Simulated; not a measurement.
# VCl2O monolayer: Hubbard U from linear response, part 2 of 3

Wanted: U for V in VCl2O monolayer without fitting to experiment, with its cost and its spread between recipes.

functionals named at each step; plane waves, U on orthogonalised atomic orbitals unless named otherwise, collinear spin, no spin–orbit coupling.

So far, computed U (eV): step 3 (PBE, q-mesh 2×2×1, strain in the plane to area × 0.92) 5.31; step 4 (PBE, q-mesh 2×2×1, from U = 4.5 eV) 5.33; step 5 (PBE, q-mesh 2×2×1, 0.25 holes a magnetic atom) 5.86; step 6 (PBE, q-mesh 2×2×1) 5.34; step 7 (PBE, q-mesh 2×2×1, strain in the plane to area × 1.08) 5.42.

In doubt: warnings of the run leave room for a lower electronic state (step 8), so energies may not be the lowest and differences between runs may mislead.

### Step 8. PBE, q-mesh 2×2×1, 0.25 electrons a magnetic atom

Level of this step: PBE with U on V d by linear response, ortho-atomic projectors.

Added charge changes the screening, and the filling of the shell where it goes there.

input.yaml

```yaml
crystal:
  lattice:
    - [3.73957, 0.0, 0.0]
    - [0.0, 3.50306, 0.0]
    - [0.0, 0.0, 18.309677]
  atoms:
    - { symbol: V, position: [0.062003, 0.0, 0.5], spin: 0.9 }
    - { symbol: Cl, position: [0.004547, 0.5, 0.409619] }
    - { symbol: Cl, position: [0.004547, 0.5, 0.590381] }
    - { symbol: O, position: [0.513588, 0.0, 0.5] }
magnetization:
  spin_polarized: true
total_charge: -0.25
kpoints:
  mp_grid: { grid: [6, 6, 1] }
hamiltonian:
  xc: pbe
  hubbard:
    sites: [{ species: V, l: d, u_eff: linear-response }]
    projectors: ortho-atomic
    lr: { qmesh: [2, 2, 1] }
scf:
  occupations: { method: fermi_dirac, width: 0.1 }
output:
  eigenvalues: true
```

The run is started by

```bash
$ dft run input.yaml --threads 4 --pin off --max-ram 8192MiB --backend cpu --events-out ev --progress --plain --runs-dir out
```

Numbers of over 12 decimals in the logs are rounded to 6 here.

The log of the run:

```text
[...]
LR-U cycle 1: input U_eff = [0.000] eV
Crystal: 4 atoms, lattice volume = 239.856 Å³
Basis set: ecut = 420 eV, 4703 PW (Γ)
Bands: 22, of which v1, the nominal top of the filled ones, is band 17 counted from 1 (16 counted from 0)
Symmetry: 4 space group operations
[...]
k-points: 16 of 36 (time reversal used)
[...]
k-point 1 ↑: bands = [... 13 lower, -3.0606, -2.8380, -2.3942, -2.2255, -0.9854, 0.5553, 1.7168, 1.7274, ... 1 higher]
  k-point 2 ↑: bands = [... 13 lower, -3.4099, -2.6565, -2.3595, -2.2987, -0.7801, 0.3916, 1.6171, 1.8139, ... 1 higher]
  k-point 15 ↓: bands = [... 13 lower, -3.6155, -3.2228, -2.3809, 3.0338, 3.2254, 3.5920, 3.6986, 4.2223, ... 1 higher]
Occupation matrices written to <dir>
[key lines of the parts left out:]
SCF converged after 9 iterations
Magnetization: 1.2500 μB (17.2500 up, 16.0000 down)
Free energy (F): -5638.738719 eV
Fermi energy:    -0.603204 eV
```

Wall time 1.8 min (4 threads of Arm Neoverse V1, shared host); peak memory 0.87 GiB.

Site by site:

| site | electrons | χ₀ (1/eV) | χ (1/eV) | U (eV) |
| --- | --- | --- | --- | --- |
| V1 | 3.460 | -0.7313 | -0.1458 | 5.46 |

For V1 the on-site elements alone give 1/χ₀ − 1/χ = 5.49 eV, the inverses of the full matrices 5.41 eV, and the program reports 5.46 eV, after an interpolation towards a dense mesh that it makes on unshifted meshes and on single cells of several shells. The state, moments and gap printed next belong to the closing SCF at this U.

This step gave:

```yaml
magnetization: 1.25 μB
final_state: ferromagnetic
largest_moment: 1.1 μB
```

U on V is 5.46 eV here against 5.86 eV (-7 %) in the run that differs in the filling alone (PBE, q-mesh 2×2×1, 0.25 holes a magnetic atom), at 1.7 times its CPU time.

### Step 9. PBE, q-mesh 2×2×1, strain in the plane to area × 0.96

A change of volume alters both the overlap and the screening, so U need not stay put.

The cell differs from that of the last finished run.

input.yaml, the sections that differ from step 8:

```yaml
crystal:
  lattice:
    - [3.664015343, 0.0, 0.0]
    - [0.0, 3.4322838153, 0.0]
    - [0.0, 0.0, 18.309677]
  atoms:
    - { symbol: V, position: [0.062003, 0.0, 0.5], spin: 0.9 }
    - { symbol: Cl, position: [0.004547, 0.5, 0.409619] }
    - { symbol: Cl, position: [0.004547, 0.5, 0.590381] }
    - { symbol: O, position: [0.513588, 0.0, 0.5] }
scf:
  occupations: { method: fermi_dirac, width: 0.05 }
# magnetization, kpoints, hamiltonian, output: as in step 8
# total_charge: removed
```

The log of the run:

```text
[...]
LR-U cycle 1: input U_eff = [0.000] eV
Crystal: 4 atoms, lattice volume = 230.261 Å³
Basis set: ecut = 420 eV, 4511 PW (Γ)
Bands: 21, of which v1, the nominal top of the filled ones, is band 17 counted from 1 (16 counted from 0)
Symmetry: 4 space group operations
[...]
k-points: 16 of 36 (time reversal used)
[...]
k-point 1 ↑: bands = [... 13 lower, -4.8961, -4.6292, -4.3598, -4.2014, -1.9794, -1.7317, -0.5271, -0.5095]
  k-point 2 ↑: bands = [... 13 lower, -5.0146, -4.8494, -4.3613, -4.2071, -1.9352, -1.7868, -0.6498, -0.3895]
  k-point 15 ↓: bands = [... 13 lower, -5.6676, -5.1869, -4.3313, 0.5917, 0.7111, 0.8079, 1.1158, 2.0395]
Occupation matrices written to <dir>
[key lines of the parts left out:]
Converged-ψ floor refinement (derivative, response, wavefunction or occupation consumer): ⟨swp⟩=2.0  Hψ=1204  notcnv=0
SCF converged after 14 iterations
Magnetization: 1.0000 μB (17.0000 up, 16.0000 down)
Free energy (F): -5638.419699 eV
Fermi energy:    -3.048035 eV
```

Elapsed: 48 s, on 4 threads; peak memory 0.82 GiB; 3.1 min of CPU time.

Site by site:

| site | electrons | χ₀ (1/eV) | χ (1/eV) | U (eV) |
| --- | --- | --- | --- | --- |
| V1 | 3.437 | -0.5944 | -0.1430 | 5.31 |

For V1 the on-site elements alone give 1/χ₀ − 1/χ = 5.31 eV, the inverses of the full matrices 5.31 eV, and the program reports 5.31 eV. The state, moments and gap printed next belong to the closing SCF at this U.

Read from the output:

```yaml
magnetization: 1 μB
final_state: ferromagnetic
largest_moment: 0.827 μB
```

U on V is 5.31 eV here against 5.42 eV (-2 %) in the run that differs in the volume alone (PBE, q-mesh 2×2×1, strain in the plane to area × 1.08), at 0.72 times its CPU time.

### Step 10. PBE, q-mesh 2×2×1, from U = 1.5 eV

The response is now measured on a state that already has a U. Where the value that comes out equals the one put in, U is self-consistent.

input.yaml, the sections that differ from step 9:

```yaml
crystal:
  lattice:
    - [3.73957, 0.0, 0.0]
    - [0.0, 3.50306, 0.0]
    - [0.0, 0.0, 18.309677]
  atoms:
    - { symbol: V, position: [0.062003, 0.0, 0.5], spin: 0.9 }
    - { symbol: Cl, position: [0.004547, 0.5, 0.409619] }
    - { symbol: Cl, position: [0.004547, 0.5, 0.590381] }
    - { symbol: O, position: [0.513588, 0.0, 0.5] }
hamiltonian:
  xc: pbe
  hubbard:
    sites: [{ species: V, l: d, u_eff: linear-response, starting_u: 1.5 }]
    projectors: ortho-atomic
    lr: { qmesh: [2, 2, 1] }
# magnetization, kpoints, scf, output: as in step 9
```

The log of the run:

```text
[...]
LR-U cycle 1: input U_eff = [1.500] eV
Crystal: 4 atoms, lattice volume = 239.856 Å³
Basis set: ecut = 420 eV, 4703 PW (Γ)
Bands: 21, of which v1, the nominal top of the filled ones, is band 17 counted from 1 (16 counted from 0)
Symmetry: 4 space group operations
[...]
k-points: 16 of 36 (time reversal used)
[...]
k-point 0 ↑: bands = [... 13 lower, -5.1449, -4.6876, -4.6759, -4.3349, -2.4217, -2.0425, -1.0180, -0.6042]
  k-point 1 ↑: bands = [... 13 lower, -5.0328, -4.8304, -4.5070, -4.3887, -2.3571, -2.1111, -0.9783, -0.8302]
  k-point 2 ↑: bands = [... 13 lower, -5.2123, -4.9589, -4.5332, -4.3810, -2.2901, -2.1609, -1.0871, -0.7552]
  k-point 15 ↓: bands = [... 13 lower, -5.7262, -5.2677, -4.4527, 0.2590, 0.4009, 0.4768, 0.8083, 1.6924]
Occupation matrices written to <dir>
[key lines of the parts left out:]
SCF converged after 14 iterations
Magnetization: 1.0000 μB (17.0000 up, 16.0000 down)
Free energy (F): -5638.451222 eV
Fermi energy:    -3.301641 eV
```

The job ended after 45 s (4 threads; peak memory 0.78 GiB; 2.9 min of CPU time).

Bare and screened response, and U:

| site | electrons | χ₀ (1/eV) | χ (1/eV) | U (eV) |
| --- | --- | --- | --- | --- |
| V1 | 3.360 | -0.5656 | -0.1414 | 5.31 |

For V1 the on-site elements alone give 1/χ₀ − 1/χ = 5.30 eV, the inverses of the full matrices 5.31 eV, and the program reports 5.31 eV. The state, moments and gap printed next belong to the closing SCF at this U.

Read from the output:

```
magnetization  : 1 μB
final state    : ferromagnetic
largest moment : 0.898 μB
```

U on V is 5.31 eV here against 5.34 eV (-0.6 %) in the run that differs in the starting U alone (PBE, q-mesh 2×2×1), at 0.93 times its CPU time.

### Step 11. PBEsol, q-mesh 2×2×1

U mends what the functional lacks, so it depends on the functional.

input.yaml, as its differences from that of step 10:

```diff
@@ -15,5 +15,5 @@
 hamiltonian:
-  xc: pbe
+  xc: pbesol
   hubbard:
-    sites: [{ species: V, l: d, u_eff: linear-response, starting_u: 1.5 }]
+    sites: [{ species: V, l: d, u_eff: linear-response }]
     projectors: ortho-atomic
```

The log of the run:

```text
[...]
LR-U cycle 1: input U_eff = [0.000] eV
Crystal: 4 atoms, lattice volume = 239.856 Å³
Basis set: ecut = 420 eV, 4703 PW (Γ)
Bands: 21, of which v1, the nominal top of the filled ones, is band 17 counted from 1 (16 counted from 0)
Symmetry: 4 space group operations
[...]
k-points: 16 of 36 (time reversal used)
[...]
k-point 0 ↑: bands = [... 13 lower, -5.1713, -4.7083, -4.6944, -4.3346, -2.4661, -2.0820, -1.0158, -0.6973]
  k-point 1 ↑: bands = [... 13 lower, -5.0614, -4.8361, -4.5208, -4.3946, -2.3975, -2.1547, -0.9766, -0.9300]
  k-point 2 ↑: bands = [... 13 lower, -5.2316, -4.9903, -4.5411, -4.3920, -2.3395, -2.1939, -1.0888, -0.8555]
  k-point 15 ↓: bands = [... 13 lower, -5.7342, -5.2921, -4.4668, 0.3401, 0.4145, 0.4962, 0.7783, 1.6861]
Occupation matrices written to <dir>
[key lines of the parts left out:]
SCF converged after 14 iterations
Magnetization: 1.0000 μB (17.0000 up, 16.0000 down)
Free energy (F): -5567.102062 eV
Fermi energy:    -3.332169 eV
```

Run time: 49 s. Hardware: 4 threads; peak memory 0.84 GiB.

Bare and screened response, and U:

| site | electrons | χ₀ (1/eV) | χ (1/eV) | U (eV) |
| --- | --- | --- | --- | --- |
| V1 | 3.430 | -0.6686 | -0.1452 | 5.39 |

For V1 the on-site elements alone give 1/χ₀ − 1/χ = 5.39 eV, the inverses of the full matrices 5.38 eV, and the program reports 5.39 eV, after an interpolation towards a dense mesh that it makes on unshifted meshes and on single cells of several shells. The state, moments and gap printed next belong to the closing SCF at this U.

Read from the output:

| Property | Result |
| --- | --- |
| magnetization | 1 μB |
| final state | ferromagnetic |
| largest moment | 0.907 μB |

U on V is 5.39 eV here against 5.34 eV (+0.9 %) in the run that differs in the functional alone (PBE, q-mesh 2×2×1), at 1.0 times its CPU time.

### Step 12. PBE, q-mesh 2×2×1, strain in the plane to area × 1.04

A change of volume alters both the overlap and the screening, so U need not stay put.

The cell differs from that of the last finished run.

input.yaml, as its differences from that of step 11:

```diff
@@ -2,4 +2,4 @@
   lattice:
-    - [3.73957, 0.0, 0.0]
-    - [0.0, 3.50306, 0.0]
+    - [3.8136280805, 0.0, 0.0]
+    - [0.0, 3.5724342595, 0.0]
     - [0.0, 0.0, 18.309677]
@@ -15,3 +15,3 @@
 hamiltonian:
-  xc: pbesol
+  xc: pbe
   hubbard:
```

The log of the run:

```text
[...]
LR-U cycle 1: input U_eff = [0.000] eV
Crystal: 4 atoms, lattice volume = 249.450 Å³
Basis set: ecut = 420 eV, 4867 PW (Γ)
Bands: 21, of which v1, the nominal top of the filled ones, is band 17 counted from 1 (16 counted from 0)
Symmetry: 4 space group operations
[...]
k-points: 16 of 36 (time reversal used)
[...]
k-point 0 ↑: bands = [... 13 lower, -5.2555, -4.8767, -4.7846, -4.5141, -2.8275, -2.4269, -1.4021, -0.9019]
  k-point 1 ↑: bands = [... 13 lower, -5.1660, -5.0344, -4.6338, -4.5511, -2.7599, -2.4888, -1.3751, -1.1166]
  k-point 2 ↑: bands = [... 13 lower, -5.4109, -5.0765, -4.6757, -4.5318, -2.6461, -2.5608, -1.4734, -1.0809]
  k-point 15 ↓: bands = [... 13 lower, -5.7677, -5.3445, -4.5908, 0.0095, 0.2056, 0.2508, 0.5833, 1.4044]
Occupation matrices written to <dir>
[key lines of the parts left out:]
SCF converged after 16 iterations
Magnetization: 1.0000 μB (17.0000 up, 16.0000 down)
Free energy (F): -5638.334304 eV
Fermi energy:    -3.558453 eV
```

Run time: 61 s. Hardware: 4 threads; peak memory 0.86 GiB; 3.9 min of CPU time.

Bare and screened response, and U:

| site | electrons | χ₀ (1/eV) | χ (1/eV) | U (eV) |
| --- | --- | --- | --- | --- |
| V1 | 3.388 | -0.6438 | -0.1443 | 5.38 |

For V1 the on-site elements alone give 1/χ₀ − 1/χ = 5.38 eV, the inverses of the full matrices 5.38 eV, and the program reports 5.38 eV. The state, moments and gap printed next belong to the closing SCF at this U.

This step gave:

* magnetization: 1 μB
* final state: ferromagnetic
* largest moment: 0.993 μB

U on V is 5.38 eV here against 5.31 eV (+1 %) in the run that differs in the volume alone (PBE, q-mesh 2×2×1, strain in the plane to area × 0.96), at 1.3 times its CPU time.

### Step 13. PBE, q-mesh 2×2×1, no spin

The response belongs to the state on which it is measured, so another spin state can give another U.

input.yaml, the sections that differ from step 12:

```yaml
crystal:
  lattice:
    - [3.73957, 0.0, 0.0]
    - [0.0, 3.50306, 0.0]
    - [0.0, 0.0, 18.309677]
  atoms:
    - { symbol: V, position: [0.062003, 0.0, 0.5] }
    - { symbol: Cl, position: [0.004547, 0.5, 0.409619] }
    - { symbol: Cl, position: [0.004547, 0.5, 0.590381] }
    - { symbol: O, position: [0.513588, 0.0, 0.5] }
magnetization:
  spin_polarized: false
# kpoints, hamiltonian, scf, output: as in step 12
```

The log of the run:

```text
[...]
LR-U cycle 1: input U_eff = [0.000] eV
Crystal: 4 atoms, lattice volume = 239.856 Å³
Basis set: ecut = 420 eV, 4703 PW (Γ)
Bands: 21, of which v1, the nominal top of the filled ones, is band 17 counted from 1 (16 counted from 0)
Symmetry: 4 space group operations
[...]
k-points: 16 of 36 (time reversal used)
[...]
--- Band table (eV; the first three rows and the last of 16) ---
  k-point 0: bands = [... 13 lower, -4.7136, -4.6065, -4.5354, -3.7432, -1.7301, -1.1793, -0.6208, -0.2868]
  k-point 1: bands = [... 13 lower, -4.8805, -4.5617, -4.4366, -3.4662, -1.6710, -1.2533, -0.6100, -0.4806]
  k-point 2: bands = [... 13 lower, -4.8089, -4.6813, -4.4235, -3.2301, -1.5326, -1.4081, -0.7441, -0.4050]
  k-point 15: bands = [... 13 lower, -5.8036, -5.2654, -4.3744, -3.2150, -0.3779, -0.1351, -0.0045, 1.0497]
Occupation matrices written to <dir>
[key lines of the parts left out:]
SCF converged after 18 iterations
Free energy (F): -5636.212060 eV
Fermi energy:    -3.330337 eV
```

Elapsed: 27 s, on 4 threads; peak memory 0.66 GiB.

Site by site:

| site | electrons | χ₀ (1/eV) | χ (1/eV) | U (eV) |
| --- | --- | --- | --- | --- |
| V1 | 3.446 | -2.840 | -0.1542 | 6.05 |

For V1 the on-site elements alone give 1/χ₀ − 1/χ = 6.13 eV, the inverses of the full matrices 5.84 eV, and the program reports 6.05 eV, after an interpolation towards a dense mesh that it makes on unshifted meshes and on single cells of several shells. The state, moments and gap printed next belong to the closing SCF at this U.

Read from the output:

- magnetization: 0 μB
- final state: non-magnetic

U on V is 6.05 eV here against 5.34 eV (+13 %) in the run that differs in the spin state alone (PBE, q-mesh 2×2×1), at 0.55 times its CPU time.

Spin is switched off in this run, so a non-magnetic state is imposed, not found.

### Step 14. r²SCAN, q-mesh 2×2×1

U mends what the functional lacks, so it depends on the functional.

input.yaml, as its differences from that of step 13:

```diff
@@ -6,3 +6,3 @@
   atoms:
-    - { symbol: V, position: [0.062003, 0.0, 0.5] }
+    - { symbol: V, position: [0.062003, 0.0, 0.5], spin: 0.9 }
     - { symbol: Cl, position: [0.004547, 0.5, 0.409619] }
@@ -10,2 +10,4 @@
     - { symbol: O, position: [0.513588, 0.0, 0.5] }
+magnetization:
+  spin_polarized: true
 kpoints:
@@ -13,3 +15,3 @@
 hamiltonian:
-  xc: pbe
+  xc: r2scan
   hubbard:
@@ -22,3 +24 @@
   eigenvalues: true
-magnetization:
-  spin_polarized: false
```

The log of the run:

```text
Error: hamiltonian.hubbard.lr.qmesh with hamiltonian.xc: <meta-GGA that reads τ> with magnetization.spin_polarized: true — the response kernel under a τ-dependent (meta-GGA) functional is the unpolarised one; omit hamiltonian.hubbard.lr.qmesh, so that shifted SCFs measure the parameters on one cell, or on those of lr_supercell where it is served
```

Run time: 0.02 s. Hardware: 4 threads; peak memory 0.031 GiB.

The program refused the input before any cycle.

The program's message: “Error: hamiltonian.hubbard.lr.qmesh with hamiltonian.xc: <meta-GGA that reads τ> with magnetization.spin_polarized: true — the response kernel under a τ-dependent (meta-GGA) functional is the unpolari …”

### Step 15. LDA, q-mesh 2×2×1

U mends what the functional lacks, so it depends on the functional.

input.yaml, as its differences from that of step 14:

```diff
@@ -15,3 +15,3 @@
 hamiltonian:
-  xc: r2scan
+  xc: lda
   hubbard:
```

The log of the run:

```text
[...]
LR-U cycle 1: input U_eff = [0.000] eV
Crystal: 4 atoms, lattice volume = 239.856 Å³
Basis set: ecut = 420 eV, 4703 PW (Γ)
Bands: 21, of which v1, the nominal top of the filled ones, is band 17 counted from 1 (16 counted from 0)
Symmetry: 4 space group operations
[...]
k-points: 16 of 36 (time reversal used)
[...]
k-point 0 ↑: bands = [... 13 lower, -5.3566, -4.9025, -4.8957, -4.5122, -2.6559, -2.2721, -1.2387, -1.0149]
  k-point 1 ↑: bands = [... 13 lower, -5.2424, -5.0162, -4.7163, -4.5802, -2.5865, -2.3502, -1.2586, -1.1949]
  k-point 2 ↑: bands = [... 13 lower, -5.4049, -5.1881, -4.7337, -4.5714, -2.5346, -2.3792, -1.3076, -1.1930]
  k-point 15 ↓: bands = [... 13 lower, -5.9060, -5.4738, -4.6434, 0.1189, 0.1692, 0.2109, 0.3760, 1.3631]
Occupation matrices written to <dir>
[key lines of the parts left out:]
SCF converged after 17 iterations
Magnetization: 1.0000 μB (17.0000 up, 16.0000 down)
Free energy (F): -5502.705831 eV
Fermi energy:    -3.523375 eV
```

The job ended after 54 s (4 threads; peak memory 0.83 GiB; 3.5 min of CPU time).

The response of each shell:

| site | electrons | χ₀ (1/eV) | χ (1/eV) | U (eV) |
| --- | --- | --- | --- | --- |
| V1 | 3.454 | -0.8414 | -0.1480 | 5.55 |

For V1 the on-site elements alone give 1/χ₀ − 1/χ = 5.57 eV, the inverses of the full matrices 5.52 eV, and the program reports 5.55 eV, after an interpolation towards a dense mesh that it makes on unshifted meshes and on single cells of several shells. The state, moments and gap printed next belong to the closing SCF at this U.

Numbers from this step:

| Item | Value |
| --- | --- |
| magnetization | 1 μB |
| final state | ferromagnetic |
| largest moment | 0.896 μB |

U on V is 5.55 eV here against 5.39 eV (+3 %) in the run that differs in the functional alone (PBEsol, q-mesh 2×2×1), at 1.1 times its CPU time.

(Continued in part 3 of 3.)

[Logs and program files are shortened in this print: banners, set-up blocks, solver, clock and traceback lines can be left out without a mark of their own.]

[Logs are printed without paths, hosts, clocks, repeated set-up lines and the standing remarks that a program may print on its own settings, such as how far it seeks lower states.]

[Hosts, paths, dates, database ids (printed as entryN), source tags and the programs' standing remarks are cut or masked in the printed files.]

[Where a cell is said to come from a database of computed structures, the database is the Materials Project.]
